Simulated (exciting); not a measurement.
The F K edge of atom 2 in Li2HfF6, space group P-31m, with nearest neighbours 1 Hf at 2.02 Å and 2 Li at 2.02 Å (site symmetry m), was computed at 2 levels: exchange and screened direct term (singlet BSE) and independent particles. Common settings: exciting, all-electron LAPW+lo, PBEsol, 3×3×3 shifted k points, 39 conduction bands, |G+q| up to 3 bohr⁻¹, full RPA screening with nempty = 69, Lorentzian half width 0.45 eV.

Energy from the Kohn–Sham onset, core level to the lowest empty state found on the meshes used; all runs on one relative scale:

| E (eV) | run 1 | run 2 |
| --- | --- | --- |
| -7.5 | 0.02 | 0.01 |
| -7.0 | 0.03 | 0.01 |
| -6.5 | 0.04 | 0.01 |
| -6.0 | 0.05 | 0.01 |
| -5.5 | 0.07 | 0.01 |
| -5.0 | 0.12 | 0.01 |
| -4.5 | 0.27 | 0.01 |
| -4.0 | 0.73 | 0.01 |
| -3.5 | 0.75 | 0.02 |
| -3.0 | 0.30 | 0.02 |
| -2.5 | 0.18 | 0.03 |
| -2.0 | 0.18 | 0.04 |
| -1.5 | 0.30 | 0.06 |
| -1.0 | 0.35 | 0.09 |
| -0.5 | 0.36 | 0.21 |
| 0.0 | 0.63 | 0.54 |
| 0.5 | 0.62 | 0.49 |
| 1.0 | 0.64 | 0.21 |
| 1.5 | 0.72 | 0.14 |
| 2.0 | 0.74 | 0.14 |
| 2.5 | 0.68 | 0.17 |
| 3.0 | 0.66 | 0.22 |
| 3.5 | 0.62 | 0.31 |
| 4.0 | 0.69 | 0.41 |
| 4.5 | 0.74 | 0.49 |
| 5.0 | 0.68 | 0.43 |
| 5.5 | 0.59 | 0.39 |
| 6.0 | 0.50 | 0.40 |
| 6.5 | 0.45 | 0.45 |
| 7.0 | 0.40 | 0.60 |
| 7.5 | 0.37 | 0.76 |
| 8.0 | 0.29 | 0.83 |
| 8.5 | 0.23 | 0.78 |
| 9.0 | 0.21 | 0.74 |
| 9.5 | 0.18 | 0.81 |
| 10.0 | 0.15 | 0.70 |
| 10.5 | 0.13 | 0.63 |
| 11.0 | 0.12 | 0.56 |
| 11.5 | 0.12 | 0.50 |
| 12.0 | 0.14 | 0.38 |
| 12.5 | 0.14 | 0.31 |
| 13.0 | 0.13 | 0.27 |
| 13.5 | 0.13 | 0.23 |
| 14.0 | 0.14 | 0.21 |
| 14.5 | 0.14 | 0.21 |
| 15.0 | 0.12 | 0.19 |
| 15.5 | 0.11 | 0.19 |
| 16.0 | 0.11 | 0.22 |
| 16.5 | 0.11 | 0.24 |
| 17.0 | 0.12 | 0.21 |
| 17.5 | 0.11 | 0.18 |
| 18.0 | 0.12 | 0.17 |
| 18.5 | 0.11 | 0.18 |
| 19.0 | 0.10 | 0.17 |
| 19.5 | 0.11 | 0.18 |
| 20.0 | 0.11 | 0.17 |
| 20.5 | 0.12 | 0.16 |

**Question.** Which run is which, and why?

Run 1: exchange and screened direct term (singlet BSE); highest local maximum in the window at -3.8 eV. Run 2: independent particles; highest local maximum in the window at 8.1 eV. The attractive direct term pulls weight down: the curves pass 0.14 at -4.9 and -0.7 eV in the order of the runs. Fine structure above the first lines is partly noise of the 27-point mesh.

Wall times in the study that this comes from, which may hold more runs than are used here (exciting, PBEsol, LAPW, Li2HfF6, 9 atoms), on shared hosts:

| run | k-mesh | empty bands | hardware | runs | wall time |
| --- | --- | --- | --- | --- | --- |
| SCF | 4×4×3 | – | 4 MPI ranks of Intel Xeon at 2.70GHz | 2 | 2.9 to 3.2 min each |
| core-level BSE | 3×3×3 | 39 | 4 MPI ranks of Intel Xeon at 2.70GHz | 1 | 16 min |
| independent-particle core spectrum, from stored matrix elements | 3×3×3 | 39 | 4 threads of Intel Xeon at 2.70GHz | 1 | 3 s |

Each time is that of one step. Some steps read the files of earlier runs, which need not all be listed here.

[Hosts, paths, dates, database ids (printed as entryN), source tags and the programs' standing remarks are cut or masked in the printed files.]
